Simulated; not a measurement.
# Magnetic state of KNiF3 from several starts, part 2 of 2

Does KNiF3 prefer parallel or opposed moments?

Plane-wave spin-polarised DFT; first run at PBEsol with U = 6 eV on Ni d; each input names its own settings.

So far, largest site moment (μB): step 2 (run 1 (ferro +)) 1.76; step 3 (order 2, typed as antiferro q=(1/2,1/2,1/2) +−) 1.72; step 4 (run 3 (antiferro q=(0,0,1/2) +−)) 1.75.

### Step 5. Run 4 (antiferro q=(0,1/2,1/2) +−)

Level of this step: PBEsol with U = 6 eV on Ni d; plane-wave spin-polarised DFT, collinear, default PAW files, self-consistent single point.

The shells start from the occupation matrices of the lowest run so far, in the hope that the orders share one orbital state.

This order needs a doubled cell of 10 atoms.

This run holds the same structure in another cell (b 4.008 → 8.016 Å, c 8.016 → 5.668 Å, α 90.0 → 45.0°).

Input file input.yaml:

```yaml
crystal:
  lattice:
    - [4.00807153, 0.0, 0.0]
    - [0.0, 8.01614306, 0.0]
    - [0.0, 4.00807153, 4.00807153]
  atoms:
    - { symbol: K, position: [0.0, 0.0, 0.0] }
    - { symbol: K, position: [0.0, 0.5, 0.0] }
    - { symbol: Ni, position: [0.5, 0.0, 0.5], spin: 2.0 }
    - { symbol: Ni, position: [0.5, 0.5, 0.5], spin: -2.0 }
    - { symbol: F, position: [0.0, 0.0, 0.5] }
    - { symbol: F, position: [0.0, 0.5, 0.5] }
    - { symbol: F, position: [0.5, 0.75, 0.5] }
    - { symbol: F, position: [0.5, 0.25, 0.5] }
    - { symbol: F, position: [0.5, 0.25, 0.0] }
    - { symbol: F, position: [0.5, 0.75, 0.0] }
magnetization:
  spin_polarized: true
kpoints:
  mp_grid: { grid: [8, 4, 8] }
hamiltonian:
  xc: pbesol
  hubbard:
    occupation_matrices:
      a1_more:
        matrix:
          - [0.9956, 0.0, 0.0, 0.0, 0.0]
          - [0.0, 0.998, 0.0, 0.0, 0.0]
          - [0.0, 0.0, 0.998, 0.0, 0.0]
          - [0.0, 0.0, 0.0, 0.9956, 0.0]
          - [0.0, 0.0, 0.0, 0.0, 0.998]
      a1_less:
        matrix:
          - [0.1201, 0.0, 0.0, 0.0, 0.0]
          - [0.0, 0.998, 0.0, 0.0, 0.0]
          - [0.0, 0.0, 0.998, 0.0, 0.0]
          - [0.0, 0.0, 0.0, 0.1201, 0.0]
          - [0.0, 0.0, 0.0, 0.0, 0.998]
    sites:
      - { site: 2, l: d, u_eff: 6.0, starting_ns: [{ spin: up, occupation_matrix: a1_more }, { spin: down, occupation_matrix: a1_less }] }
      - { site: 3, l: d, u_eff: 6.0, starting_ns: [{ spin: up, occupation_matrix: a1_less }, { spin: down, occupation_matrix: a1_more }] }
    projectors: ortho-atomic
scf:
  occupations: { method: fermi_dirac, width: 0.05 }
  lower_state_search: "off"
checkpoint:
  write: ground.run
  compress: false
  write_wavefunctions: false
  write_every: 100000
```

Command:

```sh
$ dft run input.yaml --threads 4 --pin off --max-ram 15360MiB --backend cpu --events-out ev --progress --plain --runs-dir out
```

Numbers of over 12 decimals in the logs are rounded to 6 here.

Output:

```text
[...]
Crystal: 10 atoms, lattice volume = 128.776 Å³
Basis set: ecut = 420 eV, 2497 PW (Γ)
Bands: 60, of which v1, the nominal top of the filled ones, is band 48 counted from 1 (47 counted from 0)
Symmetry: 16 space group operations
[...]
k-points: 45 of 256
[...]
Starting moments: Σ|m| = 4 μB on 2 of 10 sites
[...]
Free energy (F): -19447.804973 eV
[...]
Internal energy: -19447.804973 eV  (E = F + TS)
E sigma→0 (E₀):  -19447.804973 eV
Fermi energy:    6.715202 eV
[...]
--- Specified on-site occupations, and those of the state reported ---
  electrons in the specified blocks: 16.4388 specified, 16.4348 found
[...]
Occupation matrices written to <dir>
[key lines of the parts left out:]
SCF converged after 14 iterations
Magnetization: 0.0000 μB (48.0000 up, 48.0000 down)
```

It took 8.8 s on 4 threads of Arm Neoverse V2, shared host; peak memory 0.85 GiB.

The run ends antiferromagnetic, with moments up to 1.73 μB, 9.82 meV an atom below the first run in free energy.

### Step 6. Order 5, typed as ferro +

An open shell under U can end in several orbital states, so this order is run again from the occupation matrices of the lowest run so far.

Input file input.yaml:

```yaml
crystal:
  lattice:
    - [4.00807153, 0.0, 0.0]
    - [0.0, 4.00807153, 0.0]
    - [0.0, 0.0, 4.00807153]
  atoms:
    - { symbol: K, position: [0.0, 0.0, 0.0] }
    - { symbol: Ni, position: [0.5, 0.5, 0.5], spin: 2.0 }
    - { symbol: F, position: [0.0, 0.5, 0.5] }
    - { symbol: F, position: [0.5, 0.0, 0.5] }
    - { symbol: F, position: [0.5, 0.5, 0.0] }
magnetization:
  spin_polarized: true
kpoints:
  mp_grid: { grid: [8, 8, 8] }
hamiltonian:
  xc: pbesol
  hubbard:
    occupation_matrices:
      a1_more:
        matrix:
          - [0.9956, 0.0, 0.0, 0.0, 0.0]
          - [0.0, 0.998, 0.0, 0.0, 0.0]
          - [0.0, 0.0, 0.998, 0.0, 0.0]
          - [0.0, 0.0, 0.0, 0.9956, 0.0]
          - [0.0, 0.0, 0.0, 0.0, 0.998]
      a1_less:
        matrix:
          - [0.1201, 0.0, 0.0, 0.0, 0.0]
          - [0.0, 0.998, 0.0, 0.0, 0.0]
          - [0.0, 0.0, 0.998, 0.0, 0.0]
          - [0.0, 0.0, 0.0, 0.1201, 0.0]
          - [0.0, 0.0, 0.0, 0.0, 0.998]
    sites:
      - { site: 1, l: d, u_eff: 6.0, starting_ns: [{ spin: up, occupation_matrix: a1_more }, { spin: down, occupation_matrix: a1_less }] }
    projectors: ortho-atomic
scf:
  occupations: { method: fermi_dirac, width: 0.05 }
  lower_state_search: "off"
checkpoint:
  write: ground.run
  compress: false
  write_wavefunctions: false
  write_every: 100000
```

Output:

```text
[...]
Crystal: 5 atoms, lattice volume = 64.388 Å³
Basis set: ecut = 420 eV, 1237 PW (Γ)
Bands: 30, of which v1, the nominal top of the filled ones, is band 24 counted from 1 (23 counted from 0)
Symmetry: 48 space group operations
[...]
k-points: 35 of 512
[...]
Starting moments: Σ|m| = 2 μB on 1 of 5 sites
[...]
Free energy (F): -9723.853383 eV
[...]
Internal energy: -9723.853383 eV  (E = F + TS)
E sigma→0 (E₀):  -9723.853383 eV
Fermi energy:    6.908187 eV
[...]
--- Specified on-site occupations, and those of the state reported ---
  electrons in the specified blocks: 8.2194 specified, 8.2010 found
[...]
Occupation matrices written to <dir>
[key lines of the parts left out:]
SCF converged after 13 iterations
Magnetization: 2.0000 μB (25.0000 up, 23.0000 down)
```

It took 3.9 s on 4 threads; peak memory 0.42 GiB; 14 s of CPU time.

The run ends ferromagnetic, with moments up to 1.76 μB.

It ends on the same state as the earlier run of this order.

### Step 7. Energies of the orders

Lowest of the starts tried; no proof of the ground state. Ranking, by row:

```
                 typed order        final state  order kept  energy over the lowest (meV an atom)  energy (meV a magnetic atom)  largest moment (μB)  net moment (μB a cell)  atoms
antiferro q=(1/2,1/2,1/2) +-  antiferromagnetic         yes                                     0                             0                1.723                       0     10
  antiferro q=(0,1/2,1/2) +-  antiferromagnetic         yes                                 4.379                         21.89                1.735                       0     10
    antiferro q=(0,0,1/2) +-  antiferromagnetic         yes                                 9.074                         45.37                1.747                       0     10
                     ferro +      ferromagnetic         yes                                  14.2                            71                 1.76                       2      5
```

### Step 8. Against a Heisenberg model

Couplings from a run on the lowest state (constrained moments), the nearest shells, then any above a tenth of the largest J:

```
 pair  distance (Å)  mean J (meV)  range within the shell (meV)
Ni–Ni          4.01         -5.73                             0
Ni–Ni          5.67       -0.0969                             0
Ni–Ni          6.94      -0.00274                             0
Ni–Ni          8.02        0.0641                             0
Ni–Ni          8.96        9.9e-4                             0
```

With E = −Σ J e·e over ordered pairs, summed pair by pair out to 9.82 Å, the orders cost (meV a magnetic atom):

```
                 typed order  self-consistent  from the couplings
antiferro q=(1/2,1/2,1/2) +-              0.0                 0.0
  antiferro q=(0,1/2,1/2) +-             21.9                21.4
    antiferro q=(0,0,1/2) +-             45.4                44.2
                     ferro +             71.0                68.7
```

### Step 9. Summary of results

```yaml
lowest_state_found: antiferromagnetic (typed antiferro q=(1/2,1/2,1/2) +−)
largest_site_moment_in_that_state: 1.72 μB
net_moment_a_cell_in_that_state: 0 μB
next_state: antiferromagnetic, 21.9 meV a magnetic atom higher
```

**Reading.** Of the runs that finished, the antiferromagnetic state from the start «antiferro q=(1/2,1/2,1/2) +−» lies lowest, with moments up to 1.72 μB, 22 meV a magnetic atom below the next, another antiferromagnetic state. The moments on Ni change by no more than 3 % between the orders, so they keep their size. The couplings rank the orders as the self-consistent runs do; the largest miss is 2.26 meV, on an order at 71.0 meV.

What this leaves open: Only 4 distinct end states were reached, which is no proof of the ground state: further patterns and wavevectors are not in the ranking. The cell is a computed entry of a database, at its computed volume; whether it is the phase that this substance takes at low temperature was not checked, so the results belong to this structure alone. The program's own search for lower states was off in the run that this rests on.

[Logs and program files are shortened in this print: banners, set-up blocks, solver, clock and traceback lines can be left out without a mark of their own.]

[Logs are printed without paths, hosts, clocks, repeated set-up lines and the standing remarks that a program may print on its own settings, such as how far it seeks lower states.]

[Hosts, paths, dates, database ids (printed as entryN), source tags and the programs' standing remarks are cut or masked in the printed files.]

[Where a cell is said to come from a database of computed structures, the database is the Materials Project.]
